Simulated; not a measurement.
# MoS2 (P-6m2): G0W0 under other settings

Aim: change settings of a G0W0 run on MoS2 (P-6m2) and see what moves.

Method: G0W0 on LDA, plane waves, PAW; PAW set soft_1.

## (1) Starting point

The structure is hexagonal, space group P-6m2 (No. 187). The conventional cell has a = 3.184 Å, b = 3.184 Å, c = 28.387 Å, α = 90.00°, β = 90.00°, γ = 120.00°. Nearest to Mo lie 6 S at 2.41 Å. Mo has 6 S at 2.41 Å nearest. Nearest to S lie 3 Mo at 2.41 Å. S has 3 Mo at 2.41 Å nearest. Farther neighbours and most contacts between anions are not listed.

The cell and positions are those that the Materials Project relaxed with its own functionals (PBE, PBE+U or r2SCAN), kept fixed. This is not the form that MoS2 usually takes at ambient conditions.

## (2) The base run: 6×6×1 mesh, 483 empty bands, screening to 90 eV, PAW set soft_1 files

Now the one-shot GW correction: screening in the RPA, then the self-energy of the levels asked for. This step takes PAW set soft_1 files.

input.yaml reads:

```yaml
crystal:
  lattice:
    - [3.1840155185, 0.0, 0.0]
    - [-1.5920077592, 2.757438325, 0.0]
    - [0.0, 0.0, 28.3873198]
  atoms:
    - { symbol: Mo, position: [0.66666667, 0.33333333, 0.0] }
    - { symbol: Mo, position: [0.33333333, 0.66666667, 0.77183523] }
    - { symbol: Mo, position: [0.33333333, 0.66666667, 0.22816477] }
    - { symbol: S, position: [0.33333333, 0.66666667, 0.05466588] }
    - { symbol: S, position: [0.66666667, 0.33333333, 0.82650691] }
    - { symbol: S, position: [0.66666667, 0.33333333, 0.28281249] }
    - { symbol: S, position: [0.33333333, 0.66666667, 0.94533412] }
    - { symbol: S, position: [0.66666667, 0.33333333, 0.71718751] }
    - { symbol: S, position: [0.66666667, 0.33333333, 0.17349309] }
kpoints:
  mp_grid: { grid: [6, 6, 1] }
hamiltonian:
  xc: lda
  pseudopotentials: { kind: paw, paw: { folder: soft_1 }, xc_functional: pbe }
scf:
  occupations: { method: fixed }
gw:
  n_empty_bands: 483
  ecut_chi: 90
  qp_bands: [v3, c3]
  qp_kpoints: band_edges
  screening: { model: contour_deformation }
```

On the command line:

```bash
$ dft run input.yaml --threads 3 --pin off --max-ram 92160MiB --backend cuda --events-out ev --progress --plain --runs-dir out --devices 1 --max-vram 13GiB
```

Numbers of over 12 decimals in the logs are rounded to 6 here.

Output:

```text
GPUs: using 1 of 1 available (devices: 1).
Engine: dft, x86_64-unknown-linux-gnu
Pseudopotentials: kind: paw
Pseudopotential: Mo, paw, valence charge 14, recommended cutoff 420 eV (normal), soft_1/Mo.paw
Pseudopotential: S, paw, valence charge 6, recommended cutoff 420 eV (normal), soft_1/S.paw
Functional definition: SPW92
  exchange = slater_x
  correlation = pw_c
device memory: the entry about to start is reckoned to put 4.0 GiB on a device that reports 41.5 GiB free (of which the cap on the GPU budget leaves the run 13.0 GiB)
GPU FFT provider: cuFFT
GPU libraries: cuBLAS 13.8.2, cuFFT 12.4.0, cuSOLVER 12.3.4
Crystal: 9 atoms, lattice volume = 249.233 Å³
Basis set: ecut = 420 eV, 4895 PW (Γ)
Bands: 48, of which v1, the nominal top of the filled ones, is band 39 counted from 1 (38 counted from 0)
Symmetry: 12 space group operations
Space group: P-6m2 (ITA 187), of the structure as read, at distance tolerance 6.3e-5 Å
k-points: 7 of 36 (time reversal used)
Non-local potential: Mo, projectors of the file, l = 0: 3, l = 1: 2, l = 2: 2, l = 3: 1
Non-local potential: S, projectors of the file, l = 0: 2, l = 1: 2, l = 2: 1
PAW form: soft (Blöchl's): semilocal exchange-correlation on the pseudo side does not see the compensation charge
PAW frozen core: Mo, regenerated for the run's functional, and the local potential with it (the file was generated under x = pbe(κ = 0.804, μ = 0.219515), c = pbe(β = 0.066725))
PAW frozen core: S, regenerated for the run's functional, and the local potential with it (the file was generated under x = pbe(κ = 0.804, μ = 0.219515), c = pbe(β = 0.066725))
PAW one-centre angular grid: Mo, 590 points (default); XC on 64 Gauss nodes
PAW one-centre angular grid: S, 110 points (default); XC on 64 Gauss nodes
Initial density: superposition of atomic densities (neutral atoms: chi_scale 0, normalization atom)
Initial wavefunctions: pseudopotential atomic-orbital guess
GPU buffer pool allocated for 110592 grid points (all kernels)
GPU transforms: local potential and band sums: pruned to the plane-wave sphere, on 24×24×192
Functional: x = slater, c = lda
SCF iter   1: F=—  HF=-19759.002567 eV  |F-HF|=—  |Δ(HF+E_count)|=         —  Δρ=7.09e-2  dr2=1.90e1  ethr=3.10e-3  ⟨swp⟩=5.6  Hψ=1526  notcnv=0  defer=27
preconditioner: auto → Resta (q_TF=auto, 2.248 Å⁻¹)  ε∞=5.1  [insulator: Δε(μ)=1.176 eV  Ē_g=8.563 eV  n_scr=20 (ndim 8)  ℏωp=17.3 eV  f_vac=0.320  ε∞_Penn≈5.1  vacuum switching on, ρ_ref=5.3e-3 e/Å³]
SCF iter   2: F=—  HF=-19755.303012 eV  |F-HF|=—  |Δ(HF+E_count)|=    3.70e0  Δρ=2.88e-2  dr2=5.42e0  ethr=3.10e-3  ⟨swp⟩=3.9  Hψ=841  notcnv=0  defer=36
SCF iter   3: F=—  HF=-19754.611248 eV  |F-HF|=—  |Δ(HF+E_count)|=   6.92e-1  Δρ=1.49e-2  dr2=5.39e-1  ethr=3.10e-3  ⟨swp⟩=3.0  Hψ=558  notcnv=0  defer=35
[...]
E_band       = -931.312185
  E_kinetic    = 1902.975507
  E_local      = -40637.512214  (includes V_loc(G=0)·N_el)
  E_nonlocal   = 672.251180
  E_hartree    = 19418.186966
  E_xc         = -1054.851902
  E_vxc        = -1155.777091  (∫ρ·V_xc dr)
  E_paw        = -12760.060542  (= ΣΔE_a)
  E_vpaw       = -549.615462  (= ΣTr[D̂ρ^β])
  E_aug_tail   = 0.000116  (compensation charges beyond the density's cutoff)
  E_ewald      = 12702.230137
  E_core_change = 2.337633  (= ΣΔE_core)
  E_smearing   = -0.000000  (= −TS)
  E_closure    = 0.000000  (closes the sum)
  Σ components = -19754.443119   (vs F -19754.443119, Δ=0.00e0)
--- Band table (eV; the first three rows and the last of 7) ---
  k-point 0: bands = [... 35 lower, 3.0798, 4.0347, 4.4295, 4.7118, 6.9957, 6.9957, 7.0019, 7.0019, ... 5 higher]
  k-point 1: bands = [... 35 lower, 3.4693, 3.8754, 4.0493, 4.1386, 6.4280, 6.5597, 6.7128, 6.7522, ... 5 higher]
  k-point 2: bands = [... 35 lower, 2.8691, 3.2128, 3.2815, 3.3278, 6.3891, 6.4238, 6.4545, 6.4832, ... 5 higher]
  k-point 6: bands = [... 35 lower, 2.1923, 4.1635, 4.1994, 4.2337, 5.8583, 5.8592, 5.8594, 7.0272, ... 5 higher]
--- G₀W₀: contour deformation, 7 samples at zero and on the imaginary axis and 1 off it, 36 q-points, 483 empty bands' worth ---
  eigenvalues of the whole cell's RPA ε∞ on this k-mesh (on a slab, of 1 + 4πα/V) = 2.1754, 10.5992, 10.5992; static W/v taken at q = 0 is 0.200935
  gw.qp_kpoints: band_edges: 6 of 7 stored k-points solved, in 1 pass; an edge of the gap read off the rows below is read off those points alone
    valence top: of the k-points left out ik 2 came nearest to being solved in a further pass, in band 39 (counted from 1, as in the quasiparticle table): it holds the edge there only if its correction is more favourable than any solved in that band by at least 1.283 eV; those differ by 0.253 eV
    conduction bottom: of the k-points left out ik 2 came nearest to being solved in a further pass, in band 40 (counted from 1, as in the quasiparticle table): it holds the edge there only if its correction is more favourable than any solved in that band by at least 0.421 eV; those differ by 0.250 eV
    ik  band        ε_KS         Σx   Σc(E_QP)       V_xc       Z   E_QP_lin       E_QP  E_QP is
     0    37      4.0347   -18.3670     0.9787   -17.5575  0.7251     4.2032     4.2038  root
     0    38      4.4295   -18.9408     0.8809   -18.2287  0.7278     4.5978     4.5982  root
     0    39      4.7118   -19.4141     0.7114   -18.9214  0.7299     4.9299     4.9306  root
     0    40      6.9957   -13.6826    -4.2191   -18.6103  0.7308     7.7179     7.7043  root
     0    41      6.9957   -13.6826    -4.2191   -18.6103  0.7308     7.7179     7.7043  root
     0    42      7.0019   -13.6575    -4.2151   -18.5908  0.7275     7.7348     7.7201  root
     1    37      3.8754   -19.0193     1.1205   -18.0827  0.7229     4.0586     4.0593  root
     1    38      4.0493   -19.2535     1.1044   -18.3157  0.7248     4.2154     4.2159  root
[...]
6    39      4.2337   -19.3998     0.5024   -19.2174  0.7292     4.5523     4.5537  root
     6    40      5.8583   -16.0322    -3.8566   -20.6765  0.7277     6.6605     6.6460  root
     6    41      5.8592   -16.0301    -3.8453   -20.6761  0.7236     6.6760     6.6598  root
     6    42      5.8594   -16.0292    -3.8452   -20.6750  0.7236     6.6761     6.6599  root
[key lines of the parts left out:]
SCF converged after 11 iterations
Free energy (F): -19754.443119 eV
Fermi energy:    4.711845 eV
```

The job ended after 41 s (1 × NVIDIA H100 80GB HBM3 (shared by 6 runs) with 3 threads of AMD EPYC 7R13 (Zen 3), shared host; peak memory 1.7 GiB; 66 s of CPU time).

In the SCF lines HF is the Harris–Foulkes energy and dr2 the Hartree energy of the density residual, in eV; the loop may stop once dr2 is under the threshold and the program's other checks hold. Hψ counts applications of the Hamiltonian.

Numbers from this step:

- bands summed: 522
- RPA ε∞ on this mesh (eigenvalues): 2.175, 10.60, 10.60
- plane waves in the screening matrix: 517
- q-points in the mesh: 36
- G0W0 gap on the mesh: 1.678 eV
- k of the valence top: 0, 0, 0
- k of the conduction bottom: 0.1667, 0.1667, 0
- starting gap on the mesh: 1.146 eV
- Z at the valence top: 0.7299
- Z at the conduction bottom: 0.7386
- least direct G0W0 gap on the computed points: 2.092 eV

The gap on the mesh goes from 1.15 eV to 1.68 eV, a correction of +0.53 eV, though a band edge has moved to another state.

## (3) Variant: wider window of levels

Changes to input.yaml since step 2:

```diff
@@ -23,6 +23,6 @@
 gw:
-  n_empty_bands: 483
-  ecut_chi: 90
-  qp_bands: [v3, c3]
-  qp_kpoints: band_edges
+  n_empty_bands: 565
+  ecut_chi: 100
+  qp_bands: [v8, c6]
+  qp_kpoints: [[0, 0, 0]]
   screening: { model: contour_deformation }
```

Output:

```text
GPUs: using 1 of 1 available (devices: 1).
[...]
GPU FFT provider: cuFFT
GPU libraries: cuBLAS 13.8.2, cuFFT 12.4.0, cuSOLVER 12.3.4
Crystal: 9 atoms, lattice volume = 249.233 Å³
Basis set: ecut = 420 eV, 4895 PW (Γ)
Bands: 48, of which v1, the nominal top of the filled ones, is band 39 counted from 1 (38 counted from 0)
Symmetry: 12 space group operations
[...]
k-points: 7 of 36 (time reversal used)
[...]
GPU buffer pool allocated for 110592 grid points (all kernels)
[...]
SCF iter   1: F=—  HF=-19759.002567 eV  |F-HF|=—  |Δ(HF+E_count)|=         —  Δρ=7.09e-2  dr2=1.90e1  ethr=3.10e-3  ⟨swp⟩=5.6  Hψ=1526  notcnv=0  defer=27
[...]
SCF iter  11: F=-19754.443119 eV  HF=-19754.443119 eV  |F-HF|=2.38e-8  |Δ(HF+E_count)|=   7.25e-8  Δρ=3.85e-6  dr2=6.93e-8  ethr=1.28e-10  ⟨swp⟩=12.7  Hψ=1416  notcnv=0
SCF 1 converged in 11 iterations: F = -19754.443119 eV  dr2 = 6.93e-8
[...]
NSCF: frozen V_eff on 7 k-points
[...]
G₀W₀ screening: q 1/7
[... further progress lines ...]
SCF converged after 11 iterations
Free energy (F): -19754.443119 eV
[...]
Internal energy: -19754.443119 eV  (E = F + TS)
E sigma→0 (E₀):  -19754.443119 eV
Fermi energy:    4.711845 eV
[...]
--- Band table (eV; the first three rows and the last of 7) ---
  k-point 0: bands = [... 35 lower, 3.0798, 4.0347, 4.4295, 4.7118, 6.9957, 6.9957, 7.0019, 7.0019, ... 5 higher]
  k-point 1: bands = [... 35 lower, 3.4693, 3.8754, 4.0493, 4.1386, 6.4280, 6.5597, 6.7128, 6.7522, ... 5 higher]
  k-point 2: bands = [... 35 lower, 2.8691, 3.2128, 3.2815, 3.3278, 6.3891, 6.4238, 6.4545, 6.4832, ... 5 higher]
  k-point 6: bands = [... 35 lower, 2.1923, 4.1635, 4.1994, 4.2337, 5.8583, 5.8592, 5.8594, 7.0272, ... 5 higher]
[...]
0    32      2.7007   -20.2662     1.5495   -18.8281  0.7222     2.8119     2.8121  root
     0    33      2.7007   -20.2662     1.5495   -18.8281  0.7222     2.8119     2.8121  root
     0    34      2.7073   -20.2754     1.5518   -18.8458  0.7242     2.8292     2.8295  root
     0    35      2.7073   -20.2754     1.5518   -18.8458  0.7242     2.8292     2.8295  root
     0    36      3.0798   -17.8904     2.2522   -15.3906  0.7244     2.8306     2.8321  root
     0    37      4.0347   -18.3670     0.9333   -17.5575  0.7243     4.1581     4.1584  root
     0    38      4.4295   -18.9408     0.8304   -18.2287  0.7270     4.5475     4.5477  root
     0    39      4.7118   -19.4141     0.6581   -18.9214  0.7290     4.8769     4.8773  root
     0    40      6.9957   -13.6826    -4.2698   -18.6103  0.7301     7.6651     7.6536  root
     0    41      6.9957   -13.6826    -4.2698   -18.6103  0.7301     7.6651     7.6536  root
     0    42      7.0019   -13.6575    -4.2653   -18.5908  0.7268     7.6824     7.6698  root
     0    43      7.0019   -13.6575    -4.2653   -18.5908  0.7268     7.6824     7.6698  root
     0    44      7.0058   -13.6337    -4.2761   -18.5720  0.7281     7.6801     7.6680  root
     0    45      7.0058   -13.6337    -4.2761   -18.5720  0.7281     7.6801     7.6680  root
```

Elapsed: 55 s, on 1 × NVIDIA H100 80GB HBM3 (shared by 6 runs) with 3 threads; peak memory 1.7 GiB.

Absolute levels on the run's own zero. QP, by row:

| k index | band | KS (eV) | Sigma_x (eV) | Sigma_c (eV) | Vxc (eV) | Z | QP linearised (eV) | QP (eV) | source | doubts |
| --- | --- | --- | --- | --- | --- | --- | --- | --- | --- | --- |
| 0 | 32 | 2.701 | -20.27 | 1.55 | -18.83 | 0.7222 | 2.812 | 2.812 | root |  |
| 0 | 33 | 2.701 | -20.27 | 1.55 | -18.83 | 0.7222 | 2.812 | 2.812 | root |  |
| 0 | 34 | 2.707 | -20.28 | 1.552 | -18.85 | 0.7242 | 2.829 | 2.829 | root |  |
| 0 | 35 | 2.707 | -20.28 | 1.552 | -18.85 | 0.7242 | 2.829 | 2.829 | root |  |
| 0 | 36 | 3.08 | -17.89 | 2.252 | -15.39 | 0.7244 | 2.831 | 2.832 | root |  |
| 0 | 37 | 4.035 | -18.37 | 0.9333 | -17.56 | 0.7243 | 4.158 | 4.158 | root |  |
| 0 | 38 | 4.429 | -18.94 | 0.8304 | -18.23 | 0.727 | 4.548 | 4.548 | root |  |
| 0 | 39 | 4.712 | -19.41 | 0.6581 | -18.92 | 0.729 | 4.877 | 4.877 | root |  |
| 0 | 40 | 6.996 | -13.68 | -4.27 | -18.61 | 0.7301 | 7.665 | 7.654 | root |  |
| 0 | 41 | 6.996 | -13.68 | -4.27 | -18.61 | 0.7301 | 7.665 | 7.654 | root |  |
| 0 | 42 | 7.002 | -13.66 | -4.265 | -18.59 | 0.7268 | 7.682 | 7.67 | root |  |
| 0 | 43 | 7.002 | -13.66 | -4.265 | -18.59 | 0.7268 | 7.682 | 7.67 | root |  |
| 0 | 44 | 7.006 | -13.63 | -4.276 | -18.57 | 0.7281 | 7.68 | 7.668 | root |  |
| 0 | 45 | 7.006 | -13.63 | -4.276 | -18.57 | 0.7281 | 7.68 | 7.668 | root |  |

Against the base:

| setting | base | variant |
| --- | --- | --- |
| empty bands | 483 | 565 |
| screening cutoff (eV) | 90 | 100 |
| levels asked | v3 to c3 | v8 to c6 |
| points asked | band edges | [[0, 0, 0]] |

## (4) Results

- base: 1.68 eV, 41 s
- wider window of levels: direct gap at the listed points 2.78 eV, 55 s

In words: Wider window of levels: only the listed points were computed; the least direct gap there is 2.78 eV, with empty bands, screening cutoff, levels asked and points asked changed against the base. All runs here use a coarse mesh and modest cutoffs; they test settings and are not final values. The many-body steps are scalar-relativistic: spin-orbit coupling is not in them.

[Paths, hosts, dates, memory and timing lines, banners, echoed tables and standing remarks are left out of the program output.]

[Logs are printed without paths, hosts, clocks, repeated set-up lines and the standing remarks that a program may print on its own settings, such as how far it seeks lower states.]

[Runs of the session that timed out or met a known fault of the program may be left out.]

[Cells called generated may have been cut or substituted from an entry of the Crystallography Open Database or the Materials Project.]

[Hosts, paths, dates, database ids (printed as entryN), source tags and the programs' standing remarks are cut or masked in the printed files.]
